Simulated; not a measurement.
# How many bands does the GW gap of CaSnO3 (R-3) need?

Wanted: a G0W0 gap for CaSnO3 (R-3) that is converged in bands and cutoff, or an estimate of the limit.

Method: G0W0 on LDA, plane waves, PAW.

### 1. Set-up

It takes space group R-3 (No. 148, trigonal). The conventional cell has a = 5.487 Å, b = 5.487 Å, c = 15.287 Å, α = 90.00°, β = 90.00°, γ = 120.00°. Nearest to Ca lie 6 O at 2.29 to 2.57 Å. Nearest to Sn lie 6 O at 2.01 to 2.06 Å. O has 2 Sn at 2.01 to 2.06 Å and 2 Ca at 2.29 to 2.57 Å nearest. Farther neighbours and most contacts between anions are not listed.

The cell and positions come from the Crystallography Open Database and are kept as given unless a step says otherwise. The default PAW set here is soft_2. Its files were made with PBE.

### 2. 140 empty bands, screening to 60 eV

Now the one-shot GW correction: screening in the RPA, then the self-energy of the levels asked for.

File input.yaml:

```yaml
crystal:
  lattice:
    - [2.7435189152, 1.5839713842, 5.0955018022]
    - [-2.7435189152, 1.5839713842, 5.0955018022]
    - [0.0, -3.1679427685, 5.0955018022]
  atoms:
    - { symbol: Ca, position: [0.633, 0.633, 0.633] }
    - { symbol: Ca, position: [0.367, 0.367, 0.367] }
    - { symbol: Sn, position: [0.8447, 0.8447, 0.8447] }
    - { symbol: Sn, position: [0.1553, 0.1553, 0.1553] }
    - { symbol: O, position: [0.8, 0.04, 0.447] }
    - { symbol: O, position: [0.04, 0.447, 0.8] }
    - { symbol: O, position: [0.447, 0.8, 0.04] }
    - { symbol: O, position: [0.2, 0.96, 0.553] }
    - { symbol: O, position: [0.96, 0.553, 0.2] }
    - { symbol: O, position: [0.553, 0.2, 0.96] }
kpoints:
  mp_grid: { grid: [4, 4, 4] }
hamiltonian:
  xc: lda
scf:
  occupations: { method: fixed }
gw:
  n_empty_bands: 140
  ecut_chi: 60
  qp_bands: [v3, c3]
  qp_kpoints: band_edges
  screening: { model: contour_deformation }
```

Run with:

```
$ dft run input.yaml --threads 3 --pin off --max-ram 64512MiB --backend cuda --events-out ev --progress --plain --runs-dir out --devices 1 --max-vram 24GiB  # rebuilt from the run's record
```

Numbers of over 12 decimals in the logs are rounded to 6 here.

The log of the run:

```text
GPUs: using 1 of 1 available (devices: 1).
Engine: dft, x86_64-unknown-linux-gnu
Pseudopotentials: kind: paw
Pseudopotential: Ca, paw, valence charge 10, recommended cutoff 420 eV (normal), Ca.paw
Pseudopotential: Sn, paw, valence charge 14, recommended cutoff 420 eV (normal), Sn.paw
Pseudopotential: O, paw, valence charge 6, recommended cutoff 420 eV (normal), O.paw
Functional definition: SPW92
  exchange = slater_x
  correlation = pw_c
device memory: the entry about to start is reckoned to put 3.6 GiB on a device that reports 58.9 GiB free (of which the cap on the GPU budget leaves the run 24.0 GiB)
GPU FFT provider: cuFFT
GPU libraries: cuBLAS 13.8.2, cuFFT 12.4.0, cuSOLVER 12.3.4
Crystal: 10 atoms, lattice volume = 132.860 Å³
Basis set: ecut = 420 eV, 2579 PW (Γ)
Bands: 52, of which v1, the nominal top of the filled ones, is band 42 counted from 1 (41 counted from 0)
Symmetry: 6 space group operations
Space group: R-3 (ITA 148), of the structure as read, at distance tolerance 5.1e-5 Å
k-points: 14 of 64
Non-local potential: Ca, projectors of the file, l = 0: 3, l = 1: 2, l = 2: 2
Non-local potential: Sn, projectors of the file, l = 0: 2, l = 1: 2, l = 2: 2, l = 3: 2
Non-local potential: O, projectors of the file, l = 0: 2, l = 1: 2, l = 2: 1
PAW form: soft (Blöchl's): semilocal exchange-correlation on the pseudo side does not see the compensation charge
PAW frozen core: Ca, regenerated for the run's functional, and the local potential with it (the file was generated under x = pbe(κ = 0.804, μ = 0.219515), c = pbe(β = 0.066725))
PAW frozen core: Sn, regenerated for the run's functional, and the local potential with it (the file was generated under x = pbe(κ = 0.804, μ = 0.219515), c = pbe(β = 0.066725))
PAW frozen core: O, regenerated for the run's functional, and the local potential with it (the file was generated under x = pbe(κ = 0.804, μ = 0.219515), c = pbe(β = 0.066725))
PAW one-centre angular grid: Ca, 110 points (default); XC on 64 Gauss nodes
PAW one-centre angular grid: Sn, 590 points (default); XC on 64 Gauss nodes
PAW one-centre angular grid: O, 110 points (default); XC on 64 Gauss nodes
Initial density: superposition of atomic densities (neutral atoms: chi_scale 0, normalization atom), corrected by the library's trained network
Initial wavefunctions: pseudopotential atomic-orbital guess
GPU buffer pool allocated for 91125 grid points (all kernels)
GPU transforms: local potential and band sums: pruned to the plane-wave sphere, on 45×45×45
Functional: x = slater, c = lda
SCF iter   1: F=—  HF=-18643.986096 eV  |F-HF|=—  |Δ(HF+E_count)|=         —  Δρ=1.64e-2  dr2=3.13e-1  ethr=1.77e-3  ⟨swp⟩=5.7  Hψ=2691  notcnv=0  defer=106
preconditioner: auto → Resta (q_TF=auto, 2.528 Å⁻¹)  ε∞=3.6  [insulator: Δε(μ)=3.115 eV  Ē_g=17.738 eV  n_scr=34 (ndim 8)  ℏωp=28.8 eV  f_vac=0.048  ε∞_Penn≈3.6]
SCF iter   2: F=—  HF=-18643.903733 eV  |F-HF|=—  |Δ(HF+E_count)|=   8.24e-2  Δρ=4.86e-3  dr2=1.25e-2  ethr=3.72e-4  ⟨swp⟩=2.0  Hψ=1107  notcnv=0  defer=111
SCF iter   3: F=—  HF=-18643.900025 eV  |F-HF|=—  |Δ(HF+E_count)|=   3.71e-3  Δρ=2.07e-3  dr2=3.33e-3  ethr=1.49e-5  ⟨swp⟩=2.7  Hψ=1348  notcnv=0  defer=112
SCF iter   4: F=—  HF=-18643.899282 eV  |F-HF|=—  |Δ(HF+E_count)|=   7.43e-4  Δρ=9.63e-4  dr2=8.19e-4  ethr=3.97e-6  ⟨swp⟩=1.9  Hψ=699  notcnv=0  defer=112
SCF iter   5: F=—  HF=-18643.899020 eV  |F-HF|=—  |Δ(HF+E_count)|=   2.62e-4  Δρ=2.07e-4  dr2=5.11e-5  ethr=9.75e-7  ⟨swp⟩=2.1  Hψ=1257  notcnv=0  defer=112
SCF iter   6: F=—  HF=-18643.899010 eV  |F-HF|=—  |Δ(HF+E_count)|=   9.55e-6  Δρ=2.55e-5  dr2=1.04e-6  ethr=6.08e-8  ⟨swp⟩=2.5  Hψ=1308  notcnv=0  defer=84
SCF iter   7: F=-18643.899010 eV  HF=-18643.899010 eV  |F-HF|=2.62e-10  |Δ(HF+E_count)|=   1.02e-7  Δρ=4.37e-6  dr2=3.25e-8  ethr=1.19e-10  ⟨swp⟩=14.9  Hψ=3671  notcnv=0
SCF 1 converged in 7 iterations: F = -18643.899010 eV  dr2 = 3.25e-8
  greatest PAW one-centre occupation: 0.998 electrons in one spin orbital (limit 2), on the Sn atom at site 3 (counted from 0), in its partial waves of l = 2
device memory: the entry about to start is reckoned to put 4.5 GiB (of the 4.6 GiB reckoned in all, the device holds 0.1 GiB already) on a device that reports 58.8 GiB free (of which the cap on the GPU budget leaves the run 24.0 GiB)
NSCF: frozen V_eff on 14 k-points
the band table was solved once the SCF had ended and its energy, with any forces and stress, was formed, with the checks that follow a solve (2875 applications of the Hamiltonian). They found nothing against the state; the energy, forces and stress were not computed again (output.eigenvalues in the input reference)
device memory: the entry about to start is reckoned to put 4.0 GiB on a device that reports 58.9 GiB free (of which the cap on the GPU budget leaves the run 24.0 GiB)
NSCF: frozen V_eff on 14 k-points
G₀W₀ screening: q 1/14
[... further progress lines ...]
device memory: the entry about to start is reckoned to put 1.1 GiB on a device that reports 60.2 GiB free (of which the cap on the GPU budget leaves the run 24.0 GiB)
NSCF: frozen V_eff on 1 k-points
device memory: the entry about to start is reckoned to put 1.1 GiB on a device that reports 60.2 GiB free (of which the cap on the GPU budget leaves the run 24.0 GiB)
NSCF: frozen V_eff on 1 k-points
device memory: the entry about to start is reckoned to put 1.1 GiB on a device that reports 60.2 GiB free (of which the cap on the GPU budget leaves the run 24.0 GiB)
NSCF: frozen V_eff on 1 k-points
SCF converged after 7 iterations
Free energy (F): -18643.899010 eV
Harris-Foulkes:  -18643.899010 eV  (|F-HF|=2.62e-10)
Internal energy: -18643.899010 eV  (E = F + TS)
E sigma→0 (E₀):  -18643.899010 eV
Fermi energy:    7.351563 eV
--- Per-component energies (eV) ---
  E_band       = -392.551379
  E_kinetic    = 1992.322725
  E_local      = -5371.677290  (includes V_loc(G=0)·N_el)
  E_nonlocal   = 384.648272
  E_hartree    = 2399.593378
  E_xc         = -1462.599989
  E_vxc        = -1097.516923  (∫ρ·V_xc dr)
  E_paw        = -10529.076309  (= ΣΔE_a)
  E_vpaw       = -1099.533841  (= ΣTr[D̂ρ^β])
  E_aug_tail   = 0.014891  (compensation charges beyond the density's cutoff)
  E_ewald      = -6059.122345
  E_core_change = 1.997657  (= ΣΔE_core)
  E_smearing   = -0.000000  (= −TS)
  E_closure    = 0.000000  (closes the sum)
  Σ components = -18643.899010   (vs F -18643.899010, Δ=0.00e0)
--- Band table (eV; the first three rows and the last of 14) ---
  k-point 0: bands = [... 38 lower, 6.9840, 7.0036, 7.0333, 7.0333, 10.6193, 13.8417, 14.0751, 14.0751, ... 6 higher]
  k-point 1: bands = [... 38 lower, 6.9715, 7.0465, 7.1306, 7.2427, 11.6545, 13.5907, 13.7833, 13.9021, ... 6 higher]
  k-point 2: bands = [... 38 lower, 7.0180, 7.1282, 7.1534, 7.1701, 12.8994, 13.4098, 13.8443, 13.8680, ... 6 higher]
  k-point 13: bands = [... 38 lower, 7.1451, 7.1451, 7.1512, 7.1512, 12.0188, 13.7407, 14.2604, 14.2604, ... 6 higher]
--- G₀W₀: contour deformation, 6 samples at zero and on the imaginary axis and 2 off it, 64 q-points, 140 empty bands' worth ---
  eigenvalues of the whole cell's RPA ε∞ on this k-mesh (on a slab, of 1 + 4πα/V) = 3.4561, 3.8550, 3.8550; static W/v taken at q = 0 is 0.268195
  gw.qp_kpoints: band_edges: 14 of 14 stored k-points solved, in 1 pass; an edge of the gap read off the rows below is read off those points alone
  `?` marks the rows in doubt; gw_qp.tsv's column doubts and the gw_qp event give each row's grounds
    ik  band        ε_KS         Σx   Σc(E_QP)       V_xc       Z   E_QP_lin       E_QP  E_QP is
     0    40      7.0036   -25.7752     4.8258   -20.5762  0.7660     6.6287     6.6305  root
     0    41      7.0333   -25.9221     4.7056   -20.8041  0.7691     6.6187     6.6209  root
     0    42      7.0333   -25.9221     4.7056   -20.8041  0.7691     6.6187     6.6209  root
     0    43     10.6193   -11.4257    -3.2891   -15.9957  0.8354    11.9118    11.9002  root
     0    44     13.8417    -7.6479    -4.6660   -14.6201  0.8170    16.2266    16.1479  root
     0    45     14.0751    -8.4121    -4.8293   -15.6936  0.8130    16.6222    16.5272  root
     1    40      7.0465   -25.9675     4.8208   -20.7243  0.7675     6.6217     6.6241  root
     1    41      7.1306   -25.8931     4.8014   -20.6620  0.7669     6.6985     6.7009  root
     1    42      7.2427   -26.2851     4.7266   -21.1753  0.7693     6.8576     6.8595  root
     1    43     11.6545   -12.7015    -3.2356   -17.4485  0.8245    13.1844    13.1659  root
     1    44     13.5907    -7.4443    -4.5203   -14.1380  0.8229    15.8273    15.7642  root
     1    45     13.7833    -8.6133    -4.6608   -15.6142  0.8167    16.2026    16.1234  root
     2    40      7.1282   -26.1134     4.8714   -20.8138  0.7664     6.6976     6.7000  root
     2    41      7.1534   -25.9231     4.8506   -20.6202  0.7670     6.6985     6.7012  root
     2    42      7.1701   -25.7592     4.9156   -20.3773  0.7650     6.7010     6.7039  root
     2    43     12.8994   -12.8554    -3.6959   -18.4519  0.8156    14.8390    14.8000  root
     2    44     13.4098    -9.3512    -4.3050   -15.8114  0.8220    15.6225    15.5649  root
     2    45     13.8443    -8.3821    -4.7286   -15.4995  0.8136    16.3205    16.2332  root
     3    40      6.9694   -25.9194     4.7273   -20.8191  0.7681     6.5947     6.5965  root
     3    41      7.1841   -26.0701     4.7572   -20.8917  0.7683     6.7606     6.7629  root
     3    42      7.3408   -26.3368     4.8037   -21.1354  0.7686     6.9410     6.9430  root
     3    43     11.7504   -12.7344    -3.3188   -17.6392  0.8242    13.3573    13.3363  root
     3    44     13.4312    -7.2693    -4.5141   -13.9197  0.8248    15.6271    15.5675  root
     3    45     13.8930    -8.4450    -4.7195   -15.5661  0.8151    16.3813    16.2945  root
[...]
12    43     12.9456   -11.7146    -4.0429   -17.8985  0.8201    15.1386    15.0867  root
    12    44     13.3026   -10.7599    -4.1940   -17.1213  0.8178    15.5277    15.4698  root
    12    45     13.6936    -8.0672    -4.5027   -14.7592  0.8191    15.9493    15.8829  root
    13    40      7.1451   -26.0513     4.7195   -20.9156  0.7701     6.7267     6.7289  root
    13    41      7.1512   -26.3075     4.7859   -21.1229  0.7680     6.7504     6.7524  root
    13    42      7.1512   -26.3075     4.7859   -21.1229  0.7680     6.7504     6.7524  root
    13    43     12.0188   -13.6685    -3.4216   -18.8346  0.8204    13.7904    13.7631  root
    13    44     13.7407   -10.6704    -3.6558   -15.8761  0.8196    15.3175    15.2905  root
    13    45     14.2604    -8.4317    -4.9543   -15.9282  0.8096    16.9130    16.8026  root ?
```

The job ended after 16 s (1 × NVIDIA H100 80GB HBM3 (shared by 3 runs) with 3 threads of AMD EPYC 7R13 (Zen 3), shared host; peak memory 1.3 GiB).

This step gave:

| Item | Value |
| --- | --- |
| bands summed | 182 |
| RPA ε∞ on this mesh (eigenvalues) | 3.456, 3.855, 3.855 |
| plane waves in the screening matrix | 145 |
| q-points in the mesh | 64 |
| G0W0 gap on the mesh | 4.957 eV |
| k of the valence top | 0, 0.25, 0.25 |
| k of the conduction bottom | 0, 0, 0 |
| starting gap on the mesh | 3.268 eV |
| Z at the valence top | 0.7686 |
| Z at the conduction bottom | 0.8354 |
| least direct G0W0 gap on the computed points | 5.270 eV |

The gap on the mesh goes from 3.27 eV to 4.96 eV, a correction of +1.69 eV. Between the two edge states, bare exchange in place of the xc potential would open the gap by 9.77 eV, and correlation takes back 8.09 eV.

### 3. 396 empty bands, screening to 120 eV

Bands and screening cutoff are moved together, since each hides the error of the other.

Edit input.yaml of step 2 so:

```diff
@@ -23,4 +23,4 @@
 gw:
-  n_empty_bands: 140
-  ecut_chi: 60
+  n_empty_bands: 396
+  ecut_chi: 120
   qp_bands: [v3, c3]
```

The log of the run:

```text
GPUs: using 1 of 1 available (devices: 1).
[...]
GPU FFT provider: cuFFT
GPU libraries: cuBLAS 13.8.2, cuFFT 12.4.0, cuSOLVER 12.3.4
Crystal: 10 atoms, lattice volume = 132.860 Å³
Basis set: ecut = 420 eV, 2579 PW (Γ)
Bands: 52, of which v1, the nominal top of the filled ones, is band 42 counted from 1 (41 counted from 0)
Symmetry: 6 space group operations
[...]
k-points: 14 of 64
[...]
GPU buffer pool allocated for 91125 grid points (all kernels)
[...]
SCF iter   1: F=—  HF=-18643.986096 eV  |F-HF|=—  |Δ(HF+E_count)|=         —  Δρ=1.64e-2  dr2=3.13e-1  ethr=1.77e-3  ⟨swp⟩=5.7  Hψ=2691  notcnv=0  defer=106
[...]
SCF iter   7: F=-18643.899010 eV  HF=-18643.899010 eV  |F-HF|=2.62e-10  |Δ(HF+E_count)|=   1.02e-7  Δρ=4.37e-6  dr2=3.25e-8  ethr=1.19e-10  ⟨swp⟩=14.9  Hψ=3671  notcnv=0
SCF 1 converged in 7 iterations: F = -18643.899010 eV  dr2 = 3.25e-8
[...]
NSCF: frozen V_eff on 14 k-points
[...]
G₀W₀ screening: q 1/14
[... further progress lines ...]
[...]
SCF converged after 7 iterations
Free energy (F): -18643.899010 eV
[...]
Internal energy: -18643.899010 eV  (E = F + TS)
E sigma→0 (E₀):  -18643.899010 eV
Fermi energy:    7.351563 eV
[...]
--- Band table (eV; the first three rows and the last of 14) ---
  k-point 0: bands = [... 38 lower, 6.9840, 7.0036, 7.0333, 7.0333, 10.6193, 13.8417, 14.0751, 14.0751, ... 6 higher]
  k-point 1: bands = [... 38 lower, 6.9715, 7.0465, 7.1306, 7.2427, 11.6545, 13.5907, 13.7833, 13.9021, ... 6 higher]
  k-point 2: bands = [... 38 lower, 7.0180, 7.1282, 7.1534, 7.1701, 12.8994, 13.4098, 13.8443, 13.8680, ... 6 higher]
  k-point 13: bands = [... 38 lower, 7.1451, 7.1451, 7.1512, 7.1512, 12.0188, 13.7407, 14.2604, 14.2604, ... 6 higher]
[...]
0    40      7.0036   -25.7752     4.5074   -20.5762  0.7599     6.3058     6.3121  root
     0    41      7.0333   -25.9221     4.3973   -20.8041  0.7627     6.3059     6.3127  root
     0    42      7.0333   -25.9221     4.3973   -20.8041  0.7627     6.3059     6.3127  root
     0    43     10.6193   -11.4257    -3.4676   -15.9957  0.8294    11.7296    11.7217  root
     0    44     13.8417    -7.6479    -4.9124   -14.6201  0.8151    15.9600    15.9015  root
     0    45     14.0751    -8.4121    -5.0924   -15.6936  0.8106    16.3342    16.2641  root
     1    40      7.0465   -25.9675     4.5138   -20.7243  0.7614     6.3100     6.3171  root
     1    41      7.1306   -25.8931     4.5024   -20.6620  0.7605     6.3947     6.4018  root
[...]
13    42      7.1512   -26.3075     4.4723   -21.1229  0.7615     6.4322     6.4388  root
    13    43     12.0188   -13.6685    -3.7318   -18.8346  0.8136    13.4698    13.4529  root
    13    44     13.7407   -10.6704    -3.9102   -15.8761  0.8149    15.0535    15.0361  root
    13    45     14.2604    -8.4317    -5.2198   -15.9282  0.8074    16.6187    16.5371  root
```

The job ended after 23 s (1 × NVIDIA H100 80GB HBM3 (shared by 3 runs) with 3 threads; peak memory 1.8 GiB).

This step gave:

```
bands summed                                 : 438
RPA ε∞ on this mesh (eigenvalues)            : 3.413, 3.801, 3.801
plane waves in the screening matrix          : 399
q-points in the mesh                         : 64
G0W0 gap on the mesh                         : 5.091 eV
k of the valence top                         : 0, 0.25, 0.25
k of the conduction bottom                   : 0, 0, 0
starting gap on the mesh                     : 3.268 eV
Z at the valence top                         : 0.7620
Z at the conduction bottom                   : 0.8294
least direct G0W0 gap on the computed points : 5.409 eV
```

Against the run with 4×4×4 mesh, 140 empty bands, screening to 60 eV, the gap moves by +0.13 eV.

### 4. 853 empty bands, screening to 200 eV

Edit input.yaml of step 3 so:

```diff
@@ -23,4 +23,4 @@
 gw:
-  n_empty_bands: 396
-  ecut_chi: 120
+  n_empty_bands: 853
+  ecut_chi: 200.0
   qp_bands: [v3, c3]
```

The log of the run:

```text
GPUs: using 1 of 1 available (devices: 1).
[...]
GPU FFT provider: cuFFT
GPU libraries: cuBLAS 13.8.2, cuFFT 12.4.0, cuSOLVER 12.3.4
Crystal: 10 atoms, lattice volume = 132.860 Å³
Basis set: ecut = 420 eV, 2579 PW (Γ)
Bands: 52, of which v1, the nominal top of the filled ones, is band 42 counted from 1 (41 counted from 0)
Symmetry: 6 space group operations
[...]
k-points: 14 of 64
[...]
1    41      7.1306   -25.8931     4.2582   -20.6620  0.7571     6.1446     6.1577  root
[...]
13    42      7.1512   -26.3075     4.2190   -21.1229  0.7581     6.1730     6.1856  root
    13    43     12.0188   -13.6685    -3.9625   -18.8346  0.8108    13.2335    13.2222  root
    13    44     13.7407   -10.6704    -4.0812   -15.8761  0.8129    14.8778    14.8652  root
    13    45     14.2604    -8.4317    -5.3539   -15.9282  0.8064    16.4730    16.4030  root
[key lines of the parts left out:]
SCF converged after 7 iterations
Free energy (F): -18643.899010 eV
Fermi energy:    7.351563 eV
```

The job ended after 86 s (1 × NVIDIA H100 80GB HBM3 (shared by 3 runs) with 3 threads; peak memory 3.5 GiB).

Numbers from this step:

```yaml
bands_summed: 895
rpa_eps_infinity_on_this_mesh_eigenvalues: 3.399, 3.782, 3.782
plane_waves_in_the_screening_matrix: 851
g0w0_gap_on_the_mesh: 5.184 eV
k_of_the_valence_top: 0, 0.25, 0.25
k_of_the_conduction_bottom: 0, 0, 0
starting_gap_on_the_mesh: 3.268 eV
least_direct_g0w0_gap_on_the_computed_points: 5.495 eV
```

Against the run with 4×4×4 mesh, 396 empty bands, screening to 120 eV, the gap moves by +0.09 eV.

### 5. Changing the k mesh: 2×2×2 mesh, 396 empty bands, screening to 120 eV

Only the mesh changes. It samples the long-range screening, which converges on its own terms. Bands and cutoff differ from the step before, so it is read against an earlier run that matches them.

Edit input.yaml of step 4 so:

```diff
@@ -17,3 +17,3 @@
 kpoints:
-  mp_grid: { grid: [4, 4, 4] }
+  mp_grid: { grid: [2, 2, 2] }
 hamiltonian:
@@ -23,4 +23,4 @@
 gw:
-  n_empty_bands: 853
-  ecut_chi: 200.0
+  n_empty_bands: 396
+  ecut_chi: 120
   qp_bands: [v3, c3]
```

The log of the run:

```text
GPUs: using 1 of 1 available (devices: 1).
[...]
concurrent solve slots: 2 of 3 are kept, ahead of what memory takes: no pass of the eigensolver takes more rounds on 2
[...]
GPU FFT provider: cuFFT
GPU libraries: cuBLAS 13.8.2, cuFFT 12.4.0, cuSOLVER 12.3.4
Crystal: 10 atoms, lattice volume = 132.860 Å³
Basis set: ecut = 420 eV, 2579 PW (Γ)
[...]
1    41      7.1546   -25.9870     4.6241   -20.6202  0.7566     6.4037     6.4120  root
[...]
3    42      7.1523   -26.3976     4.5628   -21.1228  0.7570     6.4329     6.4404  root
     3    43     12.0189   -13.5195    -3.8895   -18.8343  0.8067    13.4666    13.4441  root
     3    44     13.7418   -10.5778    -4.0266   -15.8770  0.8075    15.0325    15.0143  root
     3    45     14.2622    -8.4108    -5.2949   -15.9269  0.8024    16.5778    16.4833  root
[key lines of the parts left out:]
SCF converged after 7 iterations
Free energy (F): -18643.886307 eV
Fermi energy:    7.171333 eV
```

Elapsed: 5.2 s, on 1 × NVIDIA H100 80GB HBM3 (shared by 3 runs) with 3 threads; peak memory 1.3 GiB; 6.2 s of CPU time.

This step gave:

```yaml
bands_summed: 438
rpa_eps_infinity_on_this_mesh_eigenvalues: 3.553, 3.967, 3.967
plane_waves_in_the_screening_matrix: 399
g0w0_gap_on_the_mesh: 5.291 eV
k_of_the_valence_top: -0.5, -0.5, -0.5
k_of_the_conduction_bottom: 0, 0, 0
starting_gap_on_the_mesh: 3.448 eV
least_direct_g0w0_gap_on_the_computed_points: 5.416 eV
```

Against the run with 4×4×4 mesh, 396 empty bands, screening to 120 eV, the gap moves by +0.20 eV, while the start moved by +0.18 eV. A band edge is found at another k point on this mesh.

(Continued in part 2 of 2.)

[Paths, hosts, dates, memory and timing lines, banners, echoed tables and standing remarks are left out of the program output.]

[Logs are printed without paths, hosts, clocks, repeated set-up lines and the standing remarks that a program may print on its own settings, such as how far it seeks lower states.]

[Runs of the session that timed out or met a known fault of the program may be left out.]

[Cells called generated may have been cut or substituted from an entry of the Crystallography Open Database or the Materials Project.]

[Hosts, paths, dates, database ids (printed as entryN), source tags and the programs' standing remarks are cut or masked in the printed files.]
